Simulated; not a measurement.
# Electron–phonon scattering in CeCu2Ge2 (I4/mmm), part 2 of 4

Question: is the lattice of CeCu2Ge2 (I4/mmm) stable, and if so, what are its coupling constant and resistivity?

DFT PBEsol, scalar-relativistic, plane waves, PAW, the trivalent lanthanide norm-conserving with 4f in the core; PAW set nc+soft_1.

So far. Step 2 (Relaxing cell and atoms): The largest force is now 2.3e-4 eV/Å and the largest stress component 0.011 GPa. The relaxed cell has a = 4.162, c = 10.048 Å (conventional setting).

## (3) Tight relaxation

Residual forces and stress shift phonon frequencies, so the cell is relaxed again, with tight thresholds and the mesh and smearing of this input.

Input file input.yaml:

```yaml
crystal:
  lattice:
    - [-2.0811925406, 2.0811925406, 5.0241810719]
    - [2.0811925406, -2.0811925406, 5.0241810719]
    - [2.0811925406, 2.0811925406, -5.0241810719]
  atoms:
    - { symbol: Ce, position: [0.0, 0.0, 0.0] }
    - { symbol: Cu, position: [0.25, 0.75, 0.5] }
    - { symbol: Cu, position: [0.75, 0.25, 0.5] }
    - { symbol: Ge, position: [0.6258211095, 0.6258211095, 0.0] }
    - { symbol: Ge, position: [0.3741788905, 0.3741788905, 0.0] }
kpoints:
  mp_grid: { grid: [10, 10, 10] }
hamiltonian:
  xc: pbesol
  pseudopotentials:
    kind: paw
    paw:
      Ce: "pseudopotentials/pbe/nc/lanthanide_3plus/Ce.nc.paw"
      folder: soft_1
    xc_functional: pbe
scf:
  occupations: { method: methfessel_paxton, width: 0.2 }
output:
  forces: true
  stress: true
  eigenvalues: true
relax:
  adjacent_minimum: "off"
  f_tol: 0.001
  max_steps: 60
  cell: { stress_tol: 0.01 }
```

Run with:

```sh
> dft run input.yaml --threads 8 --pin off --max-ram 20480MiB --backend cpu --events-out ev --progress --plain --runs-dir out
```

Numbers of over 12 decimals in the logs are rounded to 6 here.

The program printed:

```text
[the first part of the log is left out]
  E_core_change = 2.248281  (= ΣΔE_core)
  E_smearing   = -0.002841  (= −TS)
  E_closure    = -0.000000  (closes the sum)
  Σ components = -22658.071432   (vs F -22658.071432, Δ=0.00e0)
--- Forces (eV/Å), atoms counted from 1 ---
  atom   1  Ce     0.00000000     0.00000000     0.00000000
  atom   2  Cu     0.00000000     0.00000000     0.00000000
  atom   3  Cu     0.00000000    -0.00000000     0.00000000
  atom   4  Ge     0.00000000    -0.00000000    -0.00051277
[...]
P = ⅓ Tr σ = 0.0048 GPa (0.048 kbar)
--- Band table (eV; the first three rows and the last of 102) ---
[...]
--- Relaxed structure (4 steps of the walk, 4 accepted, 1 SCFs on fresh bases) ---
[...]
cell:  # Å, volume = 86.9835 Å³
    - [-2.073078, 2.073078, 5.059944]
    - [2.073078, -2.073078, 5.059944]
    - [2.073078, 2.073078, -5.059944]
  atoms:
    - { symbol: Ce, position: [0, 0, 0] }
    - { symbol: Cu, position: [0.25, 0.75, 0.5] }
    - { symbol: Cu, position: [0.75, 0.25, 0.5] }
    - { symbol: Ge, position: [0.624756, 0.624756, 0] }
    - { symbol: Ge, position: [0.375244, 0.375244, 0] }
```

Run time: 29 s. Hardware: 8 threads of Arm Neoverse V2, shared host; peak memory 1.1 GiB.

Step by step:

```
step  energy less that of the first step (eV)  largest force component (eV/Å)  pressure (GPa)  volume (Å³)
   1                                   0.0000                          0.0713           -0.01        87.05
   2                                  -0.0019                          0.0354            0.14        86.90
   3                                  -0.0022                          0.0039           -0.03        87.01
   4                                  -0.0022                          0.0005            0.00        86.98
   5                                  -0.0022                          0.0005            0.00        86.98
```

The log counts 1 steps on a newly chosen plane-wave basis, not all of them marked here; energy and pressure can jump at such steps.

```
conventional cell, symmetrised  before   after  change
                         a (Å)   4.162   4.146  -0.4 %
                         b (Å)   4.162   4.146  -0.4 %
                         c (Å)  10.048  10.120  +0.7 %
              volume (Å³/atom)   17.41   17.40  -0.1 %
```

The atoms that moved most (Å, as changes of fractional coordinates times the final cell):

```
atom     dx     dy      dz  length
 Ge4  0.000  0.000  -0.011   0.011
 Ge5  0.000  0.000   0.011   0.011
```

This step gave:

```yaml
pressure: 0.004756 GPa
volume_per_atom: 17.40 Å³/atom
```

The largest force is now 5.1e-4 eV/Å and the largest stress component 0.0068 GPa, small enough for phonons.

## (4) Phonons: q 2×2×2, k 6×6×6

Couplings are defined for a stable lattice alone, so phonons come first.

Input file input.yaml:

```yaml
crystal:
  lattice:
    - [-2.0730779962, 2.0730779962, 5.0599438168]
    - [2.0730779962, -2.0730779962, 5.0599438168]
    - [2.0730779962, 2.0730779962, -5.0599438168]
  atoms:
    - { symbol: Ce, position: [0.0, 0.0, 0.0] }
    - { symbol: Cu, position: [0.25, 0.75, 0.5] }
    - { symbol: Cu, position: [0.75, 0.25, 0.5] }
    - { symbol: Ge, position: [0.624755975, 0.624755975, 0.0] }
    - { symbol: Ge, position: [0.375244025, 0.375244025, 0.0] }
kpoints:
  mp_grid: { grid: [6, 6, 6] }
hamiltonian:
  xc: pbesol
  pseudopotentials:
    kind: paw
    paw:
      Ce: "pseudopotentials/pbe/nc/lanthanide_3plus/Ce.nc.paw"
      folder: soft_1
    xc_functional: pbe
scf:
  occupations: { method: methfessel_paxton, width: 0.2 }
output:
  eigenvalues: true
phonons:
  method: dfpt
  qmesh: [2, 2, 2]
  temperatures: { t_max: 1000, t_step: 50 }
  qpath:
    path:
      - [[0.0, 0.0, 0.0], [0.0, 0.0, 0.5], [0.25, 0.25, 0.25], [0.0, 0.5, 0.0], [0.0, 0.0, 0.0], [0.5, 0.5, -0.5], [0.29196429, 0.70803571, -0.29196429]]
      - [[-0.29196429, 0.29196429, 0.29196429], [0.0, 0.0, 0.0]]
      - [[0.0, 0.0, 0.5], [-0.08392858, 0.08392858, 0.5]]
      - [[0.5, 0.5, -0.08392858], [0.5, 0.5, -0.5]]
    npoints: 10
```

The program printed:

```text
[...]
Crystal: 5 atoms, lattice volume = 86.984 Å³
Basis set: ecut = 653.07327 eV, 3325 PW (Γ), exchange–correlation on 100×100×100 points (8 copies of the dense FFT grid, shifted against one another)
Bands: 47, of which v1, the nominal top of the filled ones, is band 39 counted from 1 (38 counted from 0)
Symmetry: 16 space group operations
k-points: 30 of 216
[...]
SCF iter   1: F=—  HF=-22668.567028 eV  |F-HF|=—  |Δ(HF+E_count)|=         —  Δρ=4.44e-1  dr2=1.50e2  ethr=3.10e-3  ⟨swp⟩=5.4  Hψ=4514  notcnv=0
[...]
SCF iter  15: F=-22658.094256 eV  HF=-22658.094256 eV  |F-HF|=7.28e-12  |Δ(HF+E_count)|=  7.28e-12  S|Δr|=    0.00e0  Δρ=4.56e-8  dr2=1.49e-12  ethr=1.00e-12  ⟨swp⟩=12.0  Hψ=7102  notcnv=0
SCF 1 converged in 15 iterations: F = -22658.094256 eV  dr2 = 1.49e-12
[...]
phonons: the bands overlap, so this run is a metal and interpolates without the dipole-dipole term. If the crystal is really an insulator or semiconductor, its LO-TO splitting is missing
NSCF: frozen V_eff on 30 k-points
[...]
DFPT response loops at q = (0, 0, 0) (fractional): preconditioner auto → Kerker (q_TF=auto, 2.673 Å⁻¹) (partly filled bands, converged f_vac=0.000); β = 1.00, the filter's whole step (`scf.mixing.beta` (0.50) is not read by the response loops under this deck's `scf.mixing.preconditioner`; to damp them name `kerker` or `kerker_dos`, under which they read `scf.mixing.beta`, and type it under 1.00, their step now; both keys bind the ground state too); Broyden in place of MSR1
[...]
SCF converged after 15 iterations
Stability not checked: this state was not tested for a lower state beside it, because cold or Methfessel-Paxton smearing, or corrected tetrahedra, fill the levels in a way that the test cannot read (fill_not_monotonic; see scf.lower_state_search)
Free energy (F): -22658.094256 eV
[...]
Internal energy: -22658.100347 eV  (E = F + TS)
E sigma→0 (E₀):  -22658.095779 eV
Entropy (-TS):   0.006091 eV (1.218 meV/atom)
Fermi energy:    13.968635 eV
[...]
--- Band table (eV; the first three rows and the last of 30) ---
  k-point 0: bands = [... 35 lower, 11.8919, 11.8919, 13.0474, 15.0105, 15.0105, 16.1246, 16.6694, 17.5993, ... 4 higher]
  k-point 1: bands = [... 35 lower, 11.8373, 12.3856, 12.7423, 13.1383, 16.1783, 16.6281, 17.3640, 17.9848, ... 4 higher]
  k-point 2: bands = [... 35 lower, 11.7757, 12.1074, 12.4649, 12.5863, 16.6000, 16.6280, 17.6722, 18.0070, ... 4 higher]
  k-point 29: bands = [... 35 lower, 12.3630, 13.2504, 13.7358, 15.6158, 15.6158, 15.7397, 15.8079, 16.6214, ... 4 higher]
--- Phonons (Γ-DFPT): 6 representative perturbations + reference (Σ response iterations 18) ---
  ASR residual: 3.898e-5 → 0.000e0 eV/Å²; symmetrization residual: 6.054e-6 eV/Å²
  ASR residual per site (eV/Å²): 3.90e-5 9.60e-6 9.60e-6 1.37e-5 1.37e-5
  Γ frequencies (cm⁻¹): 0.00 0.00 0.00 59.20 59.20 122.04 136.99 136.99 149.70 196.92 213.50 213.50 227.08 227.08 240.24
--- Phonons (arbitrary-q DFPT): 4 irreducible q on the 2×2×2 mesh ---
  q = [0.0000, 0.0000, 0.0000] (star 1, of the zone-centre solve; hermiticity 1.20e-6, symmetrization 1.12e-12): -0.00 0.00 0.00 59.20 59.20 122.04 136.99 136.99 149.70 196.92 213.50 213.50 227.08 227.08 240.24
  q = [0.0000, 0.0000, -0.5000] (star 2, 6 solved perturbations in 342 linear systems a pass and spin channel, the states on 68 of 216 k-point pairs; hermiticity 1.33e-6, symmetrization 5.57e-13): 61.22 99.78 113.66 114.37 122.91 123.42 128.96 153.23 156.98 204.45 206.04 207.45 212.92 220.19 248.16
  q = [0.0000, -0.5000, 0.0000] (star 4, 9 solved perturbations on 68 of 216 k-point pairs; hermiticity 2.33e-6, symmetrization 1.14e-12): 63.90 77.87 84.34 93.50 115.14 123.98 135.58 139.29 152.12 197.73 209.79 210.59 218.40 220.47 238.64
[...]
sum rule: each row above includes the acoustic sum rule's correction from the zone centre's row sums; it moved no ω² by more than (0.28 cm⁻¹)²
  mesh force constants: q→R imaginary residual 1.03e-17; ASR residual 3.898e-5 → 0.000e0 eV/Å²; symmetrization residual 7.105e-15 eV/Å²
  interpolated dispersion: 94 rows × 15 modes
  density of states and harmonic sums: on the 16×16×22 q-mesh, interpolated from the force constants of a 2×2×2 supercell (no non-analytic term)
  largest difference from the sums on the solved wave vectors: F 8.12e-2 eV, S 1.13e-4 and C_V 3.23e-5 eV/K
  zero-point energy: 0.141016 eV/cell   skipped modes (ω ≤ 0): 3   left out of the sums: 3.55e-5 of the cell's modes: C_V's classical limit lies that fraction below 3 k_B per atom; for a crystal, a wire or a layer, F and S can be off by more, and a phonons.interpolated_qmesh denser along its periods is the remedy for the sampling
```

Wall time 3.8 min (8 threads); peak memory 2 GiB.

Reading the cycles: dr2 is the Hartree energy of the density residual (eV), the measure of convergence; HF is the Harris–Foulkes estimate of the energy, which meets the free energy F at convergence.

Numbers from this step:

* zero point energy: 0.1410 eV/cell
* share of imaginary modes in the plain interpolation between solved wavevectors: 0
* highest frequency, solved or plainly interpolated: 248.2 cm⁻¹
* Debye temperature (second moment): 302 K

Solved on the 2×2×2 mesh alone; all other wavevectors are interpolated. Phonon branches along the path, in cm⁻¹:

```
     point  branch 1  branch 2  branch 3  branch 4  branch 12  branch 13  branch 14  branch 15
         Γ         0         0         0        59        214        227        227        240
   halfway        61        71        84       107        218        218        225        244
         X        61       100       114       114        207        213        220        248
   halfway        64       102       104       112        207        214        219        248
         P        67        97       107       107        206        217        217        248
   halfway        70        83        97       106        212        217        218        245
         N        64        78        84        94        211        218        220        239
   halfway        52        52        62        92        215        224        225        240
         Γ         0         0         0        59        214        227        227        240
   halfway        37        37        69        69        213        228        228        237
         M        49        49        86        86        213        229        229        233
   halfway        61        76        81        81        214        222        227        236
         S        72        74        81       107        211        217        222        238
jump to S0        72        74        81       107        211        217        222        238
   halfway        54        60        61        98        216        223        223        240
         Γ         0         0         0        59        214        227        227        240
 jump to X        61       100       114       114        207        213        220        248
   halfway        62        99       114       114        208        213        220        248
         R        62        96       113       114        211        213        218        247
 jump to G        62        96       113       114        211        213        218        247
   halfway        64        81        90       100        215        218        224        239
         M        49        49        86        86        213        229        229        233
```

Among the solved wavevectors the lowest mode, translations apart, is 48.6 cm⁻¹, so these are real on this k mesh.

(Part 2 of 4 ends here.)

[Logs are printed without paths, hosts, clocks, repeated set-up lines and the standing remarks that a program may print on its own settings, such as how far it seeks lower states.]

[Hosts, paths, dates, database ids (printed as entryN), source tags and the programs' standing remarks are cut or masked in the printed files.]
